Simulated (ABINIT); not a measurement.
# A GW chain in ABINIT: Li2O (Fm-3m), part 2 of 3

Aim: the G0W0 gap of Li2O (Fm-3m) on LDA, step by step.

ABINIT 10.8.3; LDA and many-body steps on it, plane waves. Known limits of the many-body steps: not at the basis limit; coarse k mesh.

So far. Step 2 (Ground state): The gap is indirect, with the least direct gap 0.47 eV higher.

### 3. Bands along the symmetry lines

Level of this step: DFT, LDA, plane waves, norm-conserving pseudopotentials (ABINIT).

The cheap functional maps the bands first; the places of the edges decide which points the dearer methods must see.

Contents of run.abi:

```
acell 3*1.0 Angstrom
rprim 
  0.000000000000 2.305000000000 2.305000000000
  2.305000000000 0.000000000000 2.305000000000
  2.305000000000 2.305000000000 0.000000000000
ntypat 2
znucl 3 8
natom 3
typat 1 1 2
xred 
  0.250000000000 0.250000000000 0.250000000000
  0.750000000000 0.750000000000 0.750000000000
  0.000000000000 0.000000000000 0.000000000000
pp_dirpath "pseudos"
pseudos "Li.upf, O.upf"
ecut 36
iscf -2
irdden 1
kptopt 0
nkpt 50
kpt 
  0.00000000 0.00000000 0.00000000
  0.06250000 0.00000000 0.06250000
  0.12500000 0.00000000 0.12500000
  0.18750000 0.00000000 0.18750000
  0.25000000 0.00000000 0.25000000
  0.31250000 0.00000000 0.31250000
  0.37500000 0.00000000 0.37500000
  0.43750000 0.00000000 0.43750000
  0.50000000 0.00000000 0.50000000
  0.51562500 0.03125000 0.51562500
  0.53125000 0.06250000 0.53125000
  0.54687500 0.09375000 0.54687500
  0.56250000 0.12500000 0.56250000
  0.57812500 0.15625000 0.57812500
  0.59375000 0.18750000 0.59375000
  0.60937500 0.21875000 0.60937500
  0.62500000 0.25000000 0.62500000
  0.37500000 0.37500000 0.75000000
  0.32812500 0.32812500 0.65625000
  0.28125000 0.28125000 0.56250000
  0.23437500 0.23437500 0.46875000
  0.18750000 0.18750000 0.37500000
  0.14062500 0.14062500 0.28125000
  0.09375000 0.09375000 0.18750000
  0.04687500 0.04687500 0.09375000
  0.00000000 0.00000000 0.00000000
  0.06250000 0.06250000 0.06250000
  0.12500000 0.12500000 0.12500000
  0.18750000 0.18750000 0.18750000
  0.25000000 0.25000000 0.25000000
  0.31250000 0.31250000 0.31250000
  0.37500000 0.37500000 0.37500000
  0.43750000 0.43750000 0.43750000
  0.50000000 0.50000000 0.50000000
  0.50000000 0.46875000 0.53125000
  0.50000000 0.43750000 0.56250000
  0.50000000 0.40625000 0.59375000
  0.50000000 0.37500000 0.62500000
  0.50000000 0.34375000 0.65625000
  0.50000000 0.31250000 0.68750000
  0.50000000 0.28125000 0.71875000
  0.50000000 0.25000000 0.75000000
  0.50000000 0.21875000 0.71875000
  0.50000000 0.18750000 0.68750000
  0.50000000 0.15625000 0.65625000
  0.50000000 0.12500000 0.62500000
  0.50000000 0.09375000 0.59375000
  0.50000000 0.06250000 0.56250000
  0.50000000 0.03125000 0.53125000
  0.50000000 0.00000000 0.50000000
istwfk *1
nband 13
nbdbuf 2
tolwfr 1e-08
nstep 40
prtwf 0
prtvol 0
indata_prefix "in"
outdata_prefix "out"
tmpdata_prefix "tmp"
```

Run with:

```
> OMP_NUM_THREADS=1 mpirun -n 4 abinit run.abi > log
```

Numbers of over 12 decimals in the logs are rounded to 6 here.

Output:

```text
.Version 10.8.3 of ABINIT. v10.8.2 released Aug 2026.

 Symmetries : space group Fm -3 m (#225); Bravais cF (face-center cubic)
[... echo of the input left out ...]
== DATASET  1 ==================================================================
-   mpi_nproc: 4, omp_nthreads: 1 (-1 if OMP is not activated)

--- !DatasetInfo
iteration_state: {dtset: 1, }
dimensions: {natom: 3, nkpt: 50, mband: 13, nsppol: 1, nspinor: 1, nspden: 1, mpw: 1727, }
cutoff_energies: {ecut:  36.0, pawecutdg:  -1.0, }
electrons: {nelect:   1.20000000E+01, charge:   0.00000000E+00, occopt:   1.00000000E+00, tsmear:   1.00000000E-02, }

 Real(R)+Recip(G) space primitive vectors, cartesian coordinates (Bohr,Bohr^-1):
 R(1)=  0.0000000  4.3558187  4.3558187  G(1)= -0.1147890  0.1147890  0.1147890
 R(2)=  4.3558187  0.0000000  4.3558187  G(2)=  0.1147890 -0.1147890  0.1147890
 R(3)=  4.3558187  4.3558187  0.0000000  G(3)=  0.1147890  0.1147890 -0.1147890
 Unit cell volume ucvol=  1.6528726E+02 bohr^3
 Angles (23,13,12)=  6.00000000E+01  6.00000000E+01  6.00000000E+01 degrees

 getcut: wavevector=  0.0000  0.0000  0.0000  ngfft=  36  36  36
         ecut(hartree)=     36.000   => boxcut(ratio)=   2.16372

--- Pseudopotential description ------------------------------------------------
- Li Generated using ONCVPSP code by D. R. Hamann
-  3.00000   3.00000  180309                  znucl, zion, pspdat
12 -1012 1 -1 1944                            pspcod,pspxc,lmax,lloc,mmax
     nproj     2     2     0
  pspatm : epsatm=    2.61415252
         --- l  ekb(1:nproj) -->
             0   -4.854561   -1.448487
             1   -2.179236   -0.444438
 pspatm: atomic psp has been read  and splines computed

- O Generated using ONCVPSP code by D. R. Hamann
-  8.00000   6.00000  201201                  znucl, zion, pspdat
12 -1012 2 -1 926                             pspcod,pspxc,lmax,lloc,mmax
     nproj     2     2     1
  pspatm : epsatm=    6.27558587
         --- l  ekb(1:nproj) -->
             0    6.026028    0.816167
[...]
2   -1.033686
 pspatm: atomic psp has been read  and splines computed

--------------------------------------------------------------------------------

================================================================================
 prteigrs : about to open file out_EIG
 Non-SCF case, kpt    1 (  0.00000  0.00000  0.00000), residuals and eigenvalues=
  1.59E-09  6.11E-09  3.50E-09  1.27E-09  3.05E-09  6.98E-09  4.40E-09  5.55E-10
  1.19E-09  5.06E-09  2.50E-09  9.00E-09  2.28E-09
 -1.5168E+00 -1.5030E+00 -5.3255E-01  2.1147E-02  2.1147E-02  2.1147E-02
  2.1616E-01  4.4960E-01  4.4960E-01  4.4960E-01  7.1287E-01  7.1287E-01
  7.1287E-01
 Non-SCF case, kpt    2 (  0.06250  0.00000  0.06250), residuals and eigenvalues=
  1.40E-09  5.60E-09  3.92E-09  1.45E-09  1.50E-09  9.97E-09  4.67E-10  8.07E-10
  8.69E-09  2.63E-09  9.74E-09  3.84E-09  5.81E-08
[...]
5.71E-09  6.55E-10  1.86E-09  5.66E-09  5.36E-08
[...]
7.5010E-01
[...]
Non-SCF case, kpt   49 (  0.50000  0.03125  0.53125), residuals and eigenvalues=
[...]
8.6572E-01
 Non-SCF case, kpt   50 (  0.50000  0.00000  0.50000), residuals and eigenvalues=
[...]
-1.5114E+00 -1.5069E+00 -5.2318E-01 -3.7414E-02 -3.1476E-02 -3.1476E-02
  1.9903E-01  5.1050E-01  5.1050E-01  5.5866E-01  5.9773E-01  7.5309E-01
  8.7409E-01

--- !ResultsGS
iteration_state: {dtset: 1, }
comment   : Summary of ground state results
lattice_vectors:
- [  0.0000000,   4.3558187,   4.3558187, ]
- [  4.3558187,   0.0000000,   4.3558187, ]
- [  4.3558187,   4.3558187,   0.0000000, ]
lattice_lengths: [   6.16006,    6.16006,    6.16006, ]
lattice_angles: [ 60.000,  60.000,  60.000, ] # degrees, (23, 13, 12)
lattice_volume:   1.6528726E+02
convergence: {deltae:  0.000E+00, res2:  0.000E+00, residm:  9.969E-09, diffor:  0.000E+00, }
etotal    :  -3.08752226E+01
entropy   :   0.00000000E+00
fermie    :   2.11466889E-02
cartesian_stress_tensor: null
pressure_GPa: null
xred      :
- [  2.5000E-01,   2.5000E-01,   2.5000E-01, Li]
- [  7.5000E-01,   7.5000E-01,   7.5000E-01, Li]
- [  0.0000E+00,   0.0000E+00,   0.0000E+00,  O]
cartesian_forces: null
force_length_stats: {min: null, max: null, mean: null, }

 Integrated electronic density in atomic spheres:
 ------------------------------------------------
 Atom  Sphere_radius  Integrated_density
[...]
================================================================================

 ----iterations are completed or convergence reached----

 Mean square residual over all n,k,spin=   32.514E-10; max=  99.688E-10
 reduced coordinates (array xred) for    3 atoms
[...]
0.750000000000      0.750000000000      0.750000000000
       0.000000000000      0.000000000000      0.000000000000

 cartesian coordinates (angstrom) at end:
    1      1.152500     1.152500     1.152500
    2      3.457500     3.457500     3.457500
    3      0.000000     0.000000     0.000000
 length scales=  1.889726125908  1.889726125908  1.889726125908 bohr
              =  1.000000000000  1.000000000000  1.000000000000 angstroms
 prteigrs : about to open file out_EIG
 Eigenvalues (hartree) for nkpt=  50  k points:
 kpt#   1, nband= 13, wtk=  1.00000, kpt=  0.0000  0.0000  0.0000 (reduced coord)
[...]
kpt#   2, nband= 13, wtk=  1.00000, kpt=  0.0625  0.0000  0.0625 (reduced coord)
[...]
kpt#   3, nband= 13, wtk=  1.00000, kpt=  0.1250  0.0000  0.1250 (reduced coord)
[...]
kpt#  49, nband= 13, wtk=  1.00000, kpt=  0.5000  0.0313  0.5313 (reduced coord)
  -1.51131   -1.50691   -0.52316   -0.03734   -0.03220   -0.03152    0.20138    0.50651
   0.51098    0.55819    0.59903    0.75668    0.86572
 kpt#  50, nband= 13, wtk=  1.00000, kpt=  0.5000  0.0000  0.5000 (reduced coord)
  -1.51135   -1.50687   -0.52318   -0.03741   -0.03148   -0.03148    0.19903    0.51050
   0.51050    0.55866    0.59773    0.75309    0.87409

== END DATASET(S) ==============================================================
================================================================================

 -outvars: echo values of variables after computation  --------
            nband          13
             nkpt          50
          spgroup         225
 [... the other variables as echoed above ...]

 Calculation completed.
```

It took 4.3 s on 4 MPI ranks of Intel Xeon Platinum 8559C (Emerald Rapids), shared host; peak memory 0.28 GiB; 16 s of CPU time.

Numbers from this step:

```yaml
gap: 4.840 eV
k_of_the_valence_top: 0, 0, 0
k_of_the_conduction_bottom: 0.5, 0, 0.5
least_direct_gap: 5.306 eV
```

The gap is 4.840 eV, as in the run before at this level.

Electronic bands along the path, in eV, zero at the top of the highest filled band; v1 is the highest filled band, c1 the lowest empty one:

```
    point      v4     v3     v2     v1    c1     c2     c3     c4
        Γ  -15.07   0.00   0.00   0.00  5.31  11.66  11.66  11.66
  halfway  -14.94  -1.06  -0.77  -0.77  6.04  12.32  12.32  13.36
        X  -14.81  -1.59  -1.43  -1.43  4.84  13.32  13.32  14.63
  halfway  -14.81  -1.66  -1.58  -1.35  5.32  12.70  13.24  14.52
        U  -14.80  -2.07  -1.52  -1.13  6.43  11.46  13.09  14.21
jump to K  -14.80  -2.07  -1.52  -1.13  6.43  11.46  13.09  14.21
  halfway  -14.93  -1.74  -0.81  -0.24  7.04  10.93  12.53  13.59
        Γ  -15.07   0.00   0.00   0.00  5.31  11.66  11.66  11.66
  halfway  -14.97  -1.57  -0.25  -0.25  6.67  11.54  12.16  12.16
        L  -14.85  -2.81  -0.46  -0.46  9.12   9.76  11.84  11.84
  halfway  -14.82  -2.50  -1.02  -0.84  7.84  10.14  12.87  13.26
        W  -14.80  -1.89  -1.51  -1.51  7.07  10.25  13.97  13.97
  halfway  -14.80  -1.67  -1.57  -1.45  5.75  11.92  13.51  14.43
        X  -14.81  -1.59  -1.43  -1.43  4.84  13.32  13.32  14.63
```

The electronic bands as a text plot (rows in eV, shown from -8.0 to 10.8 only):

```
   10.4 |                  +++++               ++     +++++++
    9.7 |                                        +++++
    8.9 |                                       +++++
    8.1 |                   ++                 +     ++
    7.3 |                  +  +++            ++        +++++
    6.5 |                 +      ++        ++               +
    5.7 | ++++++++      ++         +++  +++                  ++
    5.0 |+        ++++++              ++                       ++
    4.2 |
    3.4 |
    2.6 |
    1.8 |
    1.0 |
    0.2 |**                      **********
   -0.5 |  *****           ***********   **************
   -1.3 |     ****************** **        **         ***********
   -2.1 |               *********            ***      *******
   -2.9 |                                       ******
   -3.7 |
   -4.5 |
   -5.3 |
   -6.0 |
   -6.8 |
   -7.6 |
         Γ           X  U|K            Γ         L        W     X
```

### 4. Empty states on the mesh, 4×4×4 mesh, 39 bands

The sums over transitions need many empty states on a uniform mesh; this step solves for them.

Contents of run.abi:

```
acell 3*1.0 Angstrom
rprim 
  0.000000000000 2.305000000000 2.305000000000
  2.305000000000 0.000000000000 2.305000000000
  2.305000000000 2.305000000000 0.000000000000
ntypat 2
znucl 3 8
natom 3
typat 1 1 2
xred 
  0.250000000000 0.250000000000 0.250000000000
  0.750000000000 0.750000000000 0.750000000000
  0.000000000000 0.000000000000 0.000000000000
pp_dirpath "pseudos"
pseudos "Li.upf, O.upf"
ecut 36
ngkpt 4 4 4
nshiftk 1
shiftk 0 0 0
kptopt 1
chksymbreak 0
iscf -2
irdden 1
istwfk *1
nband 39
nbdbuf 4
tolwfr 1e-09
nstep 60
prtvol 0
indata_prefix "in"
outdata_prefix "out"
tmpdata_prefix "tmp"
```

Output:

```text
.Version 10.8.3 of ABINIT. v10.8.2 released Aug 2026.

 Symmetries : space group Fm -3 m (#225); Bravais cF (face-center cubic)
[... echo of the input left out ...]
== DATASET  1 ==================================================================
-   mpi_nproc: 4, omp_nthreads: 1 (-1 if OMP is not activated)

--- !DatasetInfo
iteration_state: {dtset: 1, }
dimensions: {natom: 3, nkpt: 8, mband: 39, nsppol: 1, nspinor: 1, nspden: 1, mpw: 1724, }
cutoff_energies: {ecut:  36.0, pawecutdg:  -1.0, }
electrons: {nelect:   1.20000000E+01, charge:   0.00000000E+00, occopt:   1.00000000E+00, tsmear:   1.00000000E-02, }

 Real(R)+Recip(G) space primitive vectors, cartesian coordinates (Bohr,Bohr^-1):
 R(1)=  0.0000000  4.3558187  4.3558187  G(1)= -0.1147890  0.1147890  0.1147890
 R(2)=  4.3558187  0.0000000  4.3558187  G(2)=  0.1147890 -0.1147890  0.1147890
 R(3)=  4.3558187  4.3558187  0.0000000  G(3)=  0.1147890  0.1147890 -0.1147890
 Unit cell volume ucvol=  1.6528726E+02 bohr^3
 Angles (23,13,12)=  6.00000000E+01  6.00000000E+01  6.00000000E+01 degrees

 getcut: wavevector=  0.0000  0.0000  0.0000  ngfft=  36  36  36
         ecut(hartree)=     36.000   => boxcut(ratio)=   2.16372

--- Pseudopotential description ------------------------------------------------
- Li Generated using ONCVPSP code by D. R. Hamann
-  3.00000   3.00000  180309                  znucl, zion, pspdat
12 -1012 1 -1 1944                            pspcod,pspxc,lmax,lloc,mmax
     nproj     2     2     0
  pspatm : epsatm=    2.61415252
         --- l  ekb(1:nproj) -->
             0   -4.854561   -1.448487
             1   -2.179236   -0.444438
 pspatm: atomic psp has been read  and splines computed

- O Generated using ONCVPSP code by D. R. Hamann
-  8.00000   6.00000  201201                  znucl, zion, pspdat
12 -1012 2 -1 926                             pspcod,pspxc,lmax,lloc,mmax
     nproj     2     2     1
  pspatm : epsatm=    6.27558587
         --- l  ekb(1:nproj) -->
             0    6.026028    0.816167
[...]
2   -1.033686
 pspatm: atomic psp has been read  and splines computed

--------------------------------------------------------------------------------

================================================================================
 prteigrs : about to open file out_EIG
 Non-SCF case, kpt    1 (  0.00000  0.00000  0.00000), residuals and eigenvalues=
  3.70E-10  2.85E-10  1.33E-10  1.07E-10  9.80E-11  4.64E-10  1.05E-10  3.59E-11
  3.83E-11  8.71E-10  2.74E-11  1.17E-10  8.83E-10  2.63E-11  4.32E-10  8.00E-11
  1.38E-10  2.21E-10  1.68E-10  5.56E-10  1.77E-10  7.55E-10  5.58E-10  1.43E-10
[...]
1.66E-10  3.44E-10  5.28E-10  1.17E-04  5.30E-04  3.10E-05  2.31E-03
 -1.5168E+00 -1.5030E+00 -5.3255E-01  2.1147E-02  2.1147E-02  2.1147E-02
  2.1616E-01  4.4960E-01  4.4960E-01  4.4960E-01  7.1287E-01  7.1287E-01
  7.1287E-01  8.0282E-01  8.0282E-01  1.0361E+00  1.0361E+00  1.0361E+00
  1.0451E+00  1.2050E+00  1.7284E+00  1.7284E+00  1.7284E+00  1.8095E+00
  1.8095E+00  1.8613E+00  1.8613E+00  1.8613E+00  1.9356E+00  1.9356E+00
  1.9356E+00  2.1563E+00  2.1563E+00  2.1563E+00  2.1735E+00  2.4857E+00
[...]
prteigrs : prtvol=0 or 1, do not print more k-points.

--- !ResultsGS
iteration_state: {dtset: 1, }
comment   : Summary of ground state results
lattice_vectors:
- [  0.0000000,   4.3558187,   4.3558187, ]
- [  4.3558187,   0.0000000,   4.3558187, ]
- [  4.3558187,   4.3558187,   0.0000000, ]
lattice_lengths: [   6.16006,    6.16006,    6.16006, ]
lattice_angles: [ 60.000,  60.000,  60.000, ] # degrees, (23, 13, 12)
lattice_volume:   1.6528726E+02
convergence: {deltae:  0.000E+00, res2:  0.000E+00, residm:  9.947E-10, diffor:  0.000E+00, }
etotal    :  -3.08752226E+01
entropy   :   0.00000000E+00
fermie    :   2.11466889E-02
cartesian_stress_tensor: null
pressure_GPa: null
xred      :
- [  2.5000E-01,   2.5000E-01,   2.5000E-01, Li]
- [  7.5000E-01,   7.5000E-01,   7.5000E-01, Li]
- [  0.0000E+00,   0.0000E+00,   0.0000E+00,  O]
cartesian_forces: null
force_length_stats: {min: null, max: null, mean: null, }

 Integrated electronic density in atomic spheres:
 ------------------------------------------------
 Atom  Sphere_radius  Integrated_density
[...]
================================================================================

 ----iterations are completed or convergence reached----

 Mean square residual over all n,k,spin=   34.244E-11; max=  99.475E-11
 reduced coordinates (array xred) for    3 atoms
[...]
0.750000000000      0.750000000000      0.750000000000
       0.000000000000      0.000000000000      0.000000000000

 cartesian coordinates (angstrom) at end:
    1      1.152500     1.152500     1.152500
    2      3.457500     3.457500     3.457500
    3      0.000000     0.000000     0.000000
 length scales=  1.889726125908  1.889726125908  1.889726125908 bohr
              =  1.000000000000  1.000000000000  1.000000000000 angstroms
 prteigrs : about to open file out_EIG
 Eigenvalues (hartree) for nkpt=   8  k points:
 kpt#   1, nband= 39, wtk=  0.01563, kpt=  0.0000  0.0000  0.0000 (reduced coord)
[...]
1.03605    1.03605    1.04509    1.20495    1.72840    1.72840    1.72840    1.80955
   1.80955    1.86131    1.86131    1.86131    1.93558    1.93558    1.93558    2.15627
   2.15627    2.15627    2.17348    2.48567    2.48670    2.49227    2.49699
 prteigrs : prtvol=0 or 1, do not print more k-points.

== END DATASET(S) ==============================================================
================================================================================

 -outvars: echo values of variables after computation  --------
            nband          39
             nkpt           8
          spgroup         225
 [... the other variables as echoed above ...]

 Calculation completed.
```

It took 4.6 s on 4 MPI ranks; peak memory 0.27 GiB; 18 s of CPU time.

This step gave:

* gap: 4.840 eV
* k of the valence top: 0, 0, 0
* k of the conduction bottom: 0.5, 0.5, 0
* least direct gap: 5.306 eV
* k points computed: 8
* lowest point of the top converged band, above the valence top: 56.5695 eV

On this mesh the gap is 4.840 eV.

### 5. Screening, 4×4×4 mesh, 35 bands, screening to 130.6 eV

The RPA dielectric matrix is built and inverted for each q.

This step: RPA screening on LDA, plane waves, norm-conserving pseudopotentials.

Changes to run.abi since step 4:

```diff
@@ -21,10 +21,11 @@
 chksymbreak 0
-iscf -2
-irdden 1
 istwfk *1
-nband 39
-nbdbuf 4
-tolwfr 1e-09
-nstep 60
-prtvol 0
+occopt 1
+irdwfk 1
+optdriver 3
+nband 35
+ecuteps 4.8
+inclvkb 2
+awtr 1
+symchi 1
 indata_prefix "in"
```

Output:

```text
.Version 10.8.3 of ABINIT. v10.8.2 released Aug 2026.

 Symmetries : space group Fm -3 m (#225); Bravais cF (face-center cubic)
[... echo of the input left out ...]
== DATASET  1 ==================================================================
-   mpi_nproc: 4, omp_nthreads: 1 (-1 if OMP is not activated)

--- !DatasetInfo
iteration_state: {dtset: 1, }
dimensions: {natom: 3, nkpt: 8, mband: 35, nsppol: 1, nspinor: 1, nspden: 1, mpw: 1724, }
cutoff_energies: {ecut:  36.0, pawecutdg:  -1.0, }
electrons: {nelect:   1.20000000E+01, charge:   0.00000000E+00, occopt:   1.00000000E+00, tsmear:   1.00000000E-02, }

 SCREENING: Calculation of the susceptibility and dielectric matrices

 Based on a program developped by R.W. Godby, V. Olevano, G. Onida, and L. Reining.
 Incorporated in ABINIT by V. Olevano, G.-M. Rignanese, and M. Torrent.
.Using double precision arithmetic ; gwpc =  8

[... cell and pseudopotentials left out ...]
--------------------------------------------------------------------------------

 ==== K-mesh for the wavefunctions ====
 Number of points in the irreducible wedge :     8
[... list of points left out ...]
 Together with 48 symmetry operations and time-reversal symmetry
 yields    64 points in the full Brillouin Zone.

 ==== Q-mesh for the screening function ====
 Number of points in the irreducible wedge :     8
[... list of points left out ...]
 Together with 48 symmetry operations and time-reversal symmetry
 yields    64 points in the full Brillouin Zone.

 setmesh: FFT mesh size selected  =    24x   24x   24
          total number of points  =        13824

 vcoul_init : cutoff-mode = AUXILIARY_FUNCTION
 q-points for optical limit:   1
     1)      0.000010    0.000020    0.000030

- screening: taking advantage of time-reversal symmetry
- Maximum band index for partially occupied states nbvw = 6
- Remaining bands to be divided among processors   nbcw = 29
- Number of bands treated by each node ~7

 Number of electrons calculated from density =   12.0000; Expected =   12.0000
 average of density, n =  0.072601
 r_s =    1.4870
 omega_plasma =   25.9912 [eV]

 calculating chi0 at frequencies [eV] :
  1    0.000000E+00    0.000000E+00
  2    0.000000E+00    2.599121E+01

--------------------------------------------------------------------------------
  q-point number  1        q = ( 0.000000, 0.000000, 0.000000) [r.l.u.]
--------------------------------------------------------------------------------
[... chi0 elements left out ...]
 For q-point:  0.000010 0.000020 0.000030
  dielectric constant =   2.8281
  dielectric constant without local fields =   3.0729

  Average fulfillment of the sum rule on Im[epsilon] for q-point    1 :     49.23  [%]
[... wings left out ...]
  q-point number  2        q = ( 0.250000, 0.000000, 0.000000) [r.l.u.]
--------------------------------------------------------------------------------
[... chi0 elements left out ...]
  Average fulfillment of the sum rule on Im[epsilon] for q-point    2 :     68.29  [%]

 [... 6 further q-points ...]
```

It took 3.8 s on 4 MPI ranks; peak memory 0.42 GiB.

This step gave:

* ε∞ with local fields, on this mesh, along the program's q direction: 2.828
* the same without local fields: 3.073
* plasma frequency: 25.99 eV
* plane waves in the screening matrix: 65

Local fields lower ε∞ by 8 %. On a Γ-centred mesh this coarse the value itself is usually too large, while a short band sum pulls it down.

(Part 2 of 3 ends here.)

[Paths, hosts, dates, memory and timing lines, banners, echoed tables and standing remarks are left out of the program output.]

[Logs are printed without paths, hosts, clocks, repeated set-up lines and the standing remarks that a program may print on its own settings, such as how far it seeks lower states.]

[Runs of the session that timed out or met a known fault of the program may be left out.]

[Hosts, paths, dates, database ids (printed as entryN), source tags and the programs' standing remarks are cut or masked in the printed files.]

[G0W0 gaps are taken among the corrected bands and points alone; a level outside them can change the order at an edge.]

[Where the unnamed code stands beside ABINIT at settings called matched, ABINIT's density can come from a denser mesh and the files from another edition; pairs whose starting gaps differed by over 0.03 eV were left out, so agreement reads better than it is.]
